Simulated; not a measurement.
## MgVOF2 (model structure): what the settings do to the optical spectrum

Aim: to see which settings the spectrum of MgVOF2 (model structure) depends on, and what each costs. The structure is a model built here, which may or may not match a known phase.

Calculated with an electronic-structure code; DFT, PBE, plane-wave PAW, default files, scalar-relativistic, independent-particle optical response without local fields.

Report form: the programs' logs are mostly left out.

**1. Set-up**

The cell holds 5 atoms: 1 V, 1 Mg, 2 F and 1 O. Cell: a = 3.698 Å, b = 3.360 Å, c = 29.432 Å, α = 90.0°, β = 90.0°, γ = 90.0°. All Cl replaced by F in a single layer of MgVCl2O. Vacuum lies along c. The height across the vacuum is the one that the program set for its solve, not the one typed.

**2. Relaxation**

Spectra hang on bond lengths, so the cell is first brought to its minimum.

This step: DFT, PBE, plane-wave PAW, default files, scalar-relativistic, relaxation.

input.yaml reads:

```yaml
crystal:
  lattice:
    - [3.69796008, 0.0, 0.0]
    - [0.0, 3.3597206, 0.0]
    - [0.0, 0.0, 19.28850829]
  atoms:
    - { symbol: V, position: [0.50041859, 0.0, 0.501351], spin: 2.0 }
    - { symbol: Mg, position: [0.00203253, 0.5, 0.495505] }
    - { symbol: F, position: [0.49498188, 0.5, 0.5730026] }
    - { symbol: F, position: [0.49992749, 0.5, 0.4269974] }
    - { symbol: O, position: [0.0, 0.0, 0.49838475] }
  periodic: [true, true, false]
magnetization:
  spin_polarized: true
kpoints:
  mp_grid: { grid: [7, 8, 1] }
scf:
  occupations: { method: fermi_dirac, width: 0.05 }
hamiltonian:
  xc: pbe
  pseudopotentials: { kind: paw }
output:
  forces: true
  stress: true
relax:
  f_tol: 0.02
  max_steps: 50
  cell: {}
```

Command:

```sh
> dft run input.yaml --threads 4 --pin off --max-ram 8192MiB --backend cpu --events-out ev --progress --plain --runs-dir out
```

Run time: 3.5 min. Hardware: 4 threads of Intel Xeon 6975P-C (Granite Rapids), shared host; peak memory 1 GiB; 13 min of CPU time.

With the open boundary the program solves in a cell lengthened to 29.4 Å along the normal; volumes below are of that cell.

Step by step (22 of 29):

```
step  energy less that of the first step (eV)  largest force component (eV/Å)  volume (Å³)
   1                                   0.0000                          1.2852       365.67
   2                                  -1.6856                          0.4261       400.88
   4                                  -2.2654                          0.1965       442.47
   5                                  -2.2727                          0.2322       444.58
   6                                  -2.3449                          0.3866       450.50
   8                                  -2.6560                          0.2680       424.40
   9                                  -2.7630                          0.7656       409.80
  10                                  -2.9826                          0.4807       392.86
  12                                  -3.1424                          0.1972       375.95
  13                                  -3.1449                          0.3407       379.99
  14                                  -3.1695                          0.0578       379.46
  16                                  -3.1861                          0.2422       391.52
  17                                  -3.1750                          0.1769       397.84
  18                                  -3.2079                          0.0382       388.33
 20*                                  -3.3275                          0.0187       389.06
  21                                  -3.3601                          0.0362       395.07
  22                                  -3.3620                          0.0735       399.01
  24                                  -3.3627                          0.0148       399.82
  25                                  -3.3634                          0.0126       399.12
 26*                                  -3.3725                          0.0126       399.12
  28                                  -3.3725                          0.0046       399.63
 29*                                  -3.3728                          0.0046       399.63
```

Relaxation steps marked * repeat the geometry before them on a plane-wave basis chosen anew for their cell, so energy and pressure can jump there. Other such steps can lie between the rows shown. Relaxation step 17 was tried and not accepted.

Forces are held to the 2 operations that the run works with; a distortion that breaks them can't arise in this run.

```
cell as run  before  after   change
      a (Å)   3.698  3.399   -8.1 %
      b (Å)   3.360  3.994  +18.9 %
```

The atoms that moved most (Å, along periodic axes as changes of fractional coordinates times the final cell, across vacuum about the mean position):

```
atom      dx     dy      dz  length
  V1  -0.003  0.000   1.000   1.000
 Mg2  -0.008  0.000  -0.624   0.624
  F3   0.015  0.000  -0.314   0.314
  F4  -0.001  0.000  -0.193   0.193
  O5  -0.002  0.000   0.130   0.130
```

The relaxed structure:

```xyz
5
Lattice="3.3992 0.0000 0.0000 0.0000 3.9943 0.0000 0.0000 0.0000 29.4324" Properties=species:S:1:pos:R:3
V     1.6977    0.0000   10.6706
Mg   -0.0015    1.9972    8.9336
F     1.6973    1.9972   10.7385
F     1.6984    1.9972    8.0436
O    -0.0020    0.0000    9.7431
```

The relaxation ends with a largest force component of 0.0046 eV/Å.

**3. Spectrum**

With the density converged, the vertical transitions are summed over the zone.

This step: DFT, PBE, plane-wave PAW, default files, scalar-relativistic, independent-particle optical response without local fields.

input.yaml reads:

```yaml
crystal:
  lattice:
    - [3.3992398194, 0.0, 0.0]
    - [0.0, 3.9943476858, 0.0]
    - [0.0, 0.0, 29.4324450212]
  atoms:
    - { symbol: V, position: [0.4994248713, 0.0, 0.362545738], spin: 2.0 }
    - { symbol: Mg, position: [-0.0004477451, 0.5, 0.303529313] }
    - { symbol: F, position: [0.4993281226, 0.5, 0.3648537318] }
    - { symbol: F, position: [0.4996325338, 0.5, 0.2732908115] }
    - { symbol: O, position: [-0.0005772926, 0.0, 0.3310326539] }
  periodic: [true, true, false]
magnetization:
  spin_polarized: true
kpoints:
  mp_grid: { grid: [10, 9, 1] }
scf:
  occupations: { method: fermi_dirac, width: 0.1 }
hamiltonian:
  xc: pbe
  pseudopotentials: { kind: paw }
output:
  optics:
    e_range: [0, 20]
    de: 0.05
    sigma: 0.1
    drude_damping: 0.05
    nscf_kmesh: { grid: [14, 12, 1] }
    bands: { spectra_wanted_up_to: 20 }
```

Run time: 8.2 min. Hardware: 4 threads; peak memory 5.1 GiB; 24 min of CPU time.

Read-outs, printed or worked out from the files:

```
magnetization                                       : 3.000 μB
absolute magnetization                              : 3.096 μB
site moments                                        : 1.923, 0.001011, 0.02903, 0.005848, -0.02496 μB
strongest absorbance peak                           : 7.051 eV
peak absorbance                                     : 8.203 %
bands summed                                        : 170
spectra valid up to                                 : 30.99 eV
program's estimate of the k-sum error in Im epsilon : 0.06 %
electrons in the f-sum                              : 20.77
```

The absorbance of the free sheet has structure finer than the step of the table below, so its rows give means over 0.5 eV, whole bins alone (the curve runs from 0.3 to 20 eV). Peaks (eV: height): E ∥ x 2.55: 4.55, 6.60: 8.03, 7.05: 8.20, 9.25: 4.16, 15.30: 5.98, 17.00: 5.18, 19.70: 4.73; E ∥ y 7.70: 3.74, 9.20: 7.69, 10.40: 9.45, 16.15: 5.94, 19.70: 5.04.

Table of absorbance of the free sheet by photon energy; means over each step:

```
photon energy (eV)  E ∥ x (%)  E ∥ y (%)
               1.0      0.797      0.180
               1.5      0.412      0.308
               2.0       1.22      0.285
               2.5       3.30      0.488
               3.0      0.870      0.141
               3.5      0.472      0.248
               4.0      0.386      0.266
               4.5      0.320      0.522
               5.0      0.333      0.637
               5.5      0.456      0.906
               6.0       1.67       1.46
               6.5       6.23       1.49
               7.0       7.17       2.71
               7.5       5.73       3.27
               8.0       4.98       2.88
               8.5       4.01       2.71
               9.0       3.42       6.17
               9.5       3.88       6.56
              10.0       3.54       6.23
              10.5       2.95       7.73
              11.0       3.33       5.52
              11.5       3.01       5.31
              12.0       3.06       4.86
              12.5       3.16       4.11
              13.0       3.56       4.19
              13.5       4.05       4.03
              14.0       4.47       4.48
              14.5       4.76       4.83
              15.0       5.19       5.01
              15.5       5.64       5.27
              16.0       4.22       5.58
              16.5       4.22       4.95
              17.0       4.91       4.95
              17.5       4.27       4.73
              18.0       3.60       4.07
              18.5       3.83       3.99
              19.0       4.21       4.07
              19.5       4.38       4.56
```

**4. Settings drawn wide**

A setting or two is moved away from the usual value to see whether the spectrum cares.

input.yaml: that of step 3 with these lines changed.

```diff
@@ -17,3 +17,3 @@
 scf:
-  occupations: { method: fermi_dirac, width: 0.1 }
+  occupations: { method: tetrahedron_uncorrected }
 hamiltonian:
```

Elapsed: 2.6 min, on 4 threads; peak memory 3.7 GiB; 10 min of CPU time.

Numbers from this step:

* site moments: 1.923, 9.51e-4, 0.02864, 0.005807, -0.02463 μB

**5. Uniaxial strain, x +6.0 %**

Deforming the cell changes overlaps and with them gaps and oscillator strengths.

input.yaml: that of step 4 with these lines changed.

```diff
@@ -2,3 +2,3 @@
   lattice:
-    - [3.3992398194, 0.0, 0.0]
+    - [3.6031942085, 0.0, 0.0]
     - [0.0, 3.9943476858, 0.0]
@@ -17,3 +17,3 @@
 scf:
-  occupations: { method: tetrahedron_uncorrected }
+  occupations: { method: fermi_dirac, width: 0.1 }
 hamiltonian:
```

The job ended after 6.8 min (4 threads; peak memory 5.4 GiB).

This step gave:

* absolute magnetization: 3.114 μB
* site moments: 2.012, 9.06e-4, 0.02474, 0.006788, -0.03484 μB
* strongest absorbance peak: 6.169 eV
* peak absorbance: 8.736 %
* bands summed: 176
* spectra valid up to: 31.10 eV
* program's estimate of the k-sum error in Im epsilon: 0.3 %
* electrons in the f-sum: 20.46

The atoms keep their fractional positions in the strained cell; they aren't relaxed.

The absorbance of the free sheet, E ∥ x has structure finer than the step of the table below, so its rows give means over 1 eV, whole bins alone (the curve runs from 0.3 to 20 eV). Peaks (eV: height): base run 2.5: 4.55, 6.6: 8.03, 7.0: 8.20, 9.2: 4.16, 15.3: 5.98, 17.0: 5.18, 19.7: 4.73; uniaxial strain, x +6.0 % 2.4: 3.76, 6.2: 8.69, 6.9: 7.03, 14.8: 5.34.

The runs together, line E ∥ x. Absorbance of the free sheet, E ∥ x against photon energy; means over each step:

```
photon energy (eV)  base run (%)  uniaxial strain, x +6.0 % (%)
                 1          1.05                          0.370
                 2          1.55                           1.79
                 3          1.38                          0.613
                 4         0.390                          0.275
                 5         0.374                          0.587
                 6          2.19                           5.14
                 7          7.00                           5.77
                 8          5.01                           3.61
                 9          3.48                           2.98
                10          3.49                           3.32
                11          3.19                           2.94
                12          3.03                           3.24
                13          3.56                           4.08
                14          4.42                           4.78
                15          5.30                           4.84
                16          4.48                           4.09
                17          4.69                           3.81
                18          3.72                           3.89
                19          4.15                           3.44
```

The strongest peak, at 7.05 eV before, now lies at 6.17 eV, at about the same cost.

**6. Another setting tried**

In this try the input is made faulty on purpose, to show what that does.

input.yaml: that of step 5 with these lines changed.

```diff
@@ -2,3 +2,3 @@
   lattice:
-    - [3.6031942085, 0.0, 0.0]
+    - [3.3992398194, 0.0, 0.0]
     - [0.0, 3.9943476858, 0.0]
@@ -15,5 +15,6 @@
 kpoints:
-  mp_grid: { grid: [10, 9, 1] }
+  mp_grid: { grid: [1, 1, 1] }
 scf:
   occupations: { method: fermi_dirac, width: 0.1 }
+  max_iter: 75
 hamiltonian:
```

Run time: 5 min. Hardware: 4 threads; peak memory 4.9 GiB.

The run was cut off at the time limit after its SCF cycle had converged; no result of it is taken.

The program's message: “Error: SIGTERM received: cancelled by the caller after 41 completed k-points of the optical sum inside the mesh's cells, in an analysis behind the self-consistent cycle: that cycle's result was report …”

The fault put into the input: one k-point for a small cell (kpoints.mp_grid.grid = [1, 1, 1]).

The base run's input doesn't have this fault.

**7. Coarser mesh, 8×6×1**

The spectrum is a sum over the zone, so the mesh is the first thing to converge.

input.yaml: that of step 6 with these lines changed.

```diff
@@ -15,6 +15,5 @@
 kpoints:
-  mp_grid: { grid: [1, 1, 1] }
+  mp_grid: { grid: [10, 9, 1] }
 scf:
   occupations: { method: fermi_dirac, width: 0.1 }
-  max_iter: 75
 hamiltonian:
@@ -28,3 +27,3 @@
     drude_damping: 0.05
-    nscf_kmesh: { grid: [14, 12, 1] }
+    nscf_kmesh: { grid: [8, 6, 1] }
     bands: { spectra_wanted_up_to: 20 }
```

Wall time 2.3 min (4 threads); peak memory 2.9 GiB.

This step gave:

```
absolute magnetization    : 3.096 μB
site moments              : 1.923, 0.001011, 0.02903, 0.005848, -0.02496 μB
strongest absorbance peak : 7.051 eV
peak absorbance           : 8.204 %
bands summed              : 170
spectra valid up to       : 31.09 eV
electrons in the f-sum    : 20.78
```

The absorbance of the free sheet, E ∥ x has structure finer than the step of the table below, so its rows give means over 0.5 eV, whole bins alone (the curve runs from 0.3 to 20 eV). Peaks (eV: height): base run 2.55: 4.55, 6.60: 8.03, 7.05: 8.20, 9.25: 4.16, 15.30: 5.98, 17.00: 5.18, 19.70: 4.73; coarser mesh, 8×6×1 2.55: 4.55, 6.60: 8.03, 7.05: 8.20, 9.25: 4.16, 15.35: 5.99, 17.00: 5.17, 19.70: 4.72.

The runs together, line E ∥ x. Table of absorbance of the free sheet, E ∥ x by photon energy; means over each step:

```
photon energy (eV)  base run (%)  coarser mesh, 8×6×1 (%)
               1.0         0.797                    0.796
               1.5         0.412                    0.411
               2.0          1.22                     1.22
               2.5          3.30                     3.30
               3.0         0.870                    0.870
               3.5         0.472                    0.472
               4.0         0.386                    0.386
               4.5         0.320                    0.321
               5.0         0.333                    0.333
               5.5         0.456                    0.456
               6.0          1.67                     1.67
               6.5          6.23                     6.23
               7.0          7.17                     7.17
               7.5          5.73                     5.73
               8.0          4.98                     4.98
               8.5          4.01                     4.01
               9.0          3.42                     3.42
               9.5          3.88                     3.88
              10.0          3.54                     3.54
              10.5          2.95                     2.95
              11.0          3.33                     3.33
              11.5          3.01                     3.01
              12.0          3.06                     3.06
              12.5          3.16                     3.16
              13.0          3.56                     3.56
              13.5          4.05                     4.05
              14.0          4.47                     4.47
              14.5          4.76                     4.76
              15.0          5.19                     5.19
              15.5          5.64                     5.64
              16.0          4.22                     4.22
              16.5          4.22                     4.22
              17.0          4.91                     4.91
              17.5          4.27                     4.27
              18.0          3.60                     3.60
              18.5          3.83                     3.83
              19.0          4.21                     4.21
              19.5          4.38                     4.39
```

The strongest peak stays at 7.05 eV, in 28 % of the base run's time.

(Part 1 of 2 ends here.)

[Logs are printed without paths, hosts, clocks, repeated set-up lines and the standing remarks that a program may print on its own settings, such as how far it seeks lower states.]

[Hosts, paths, dates, database ids (printed as entryN), source tags and the programs' standing remarks are cut or masked in the printed files.]
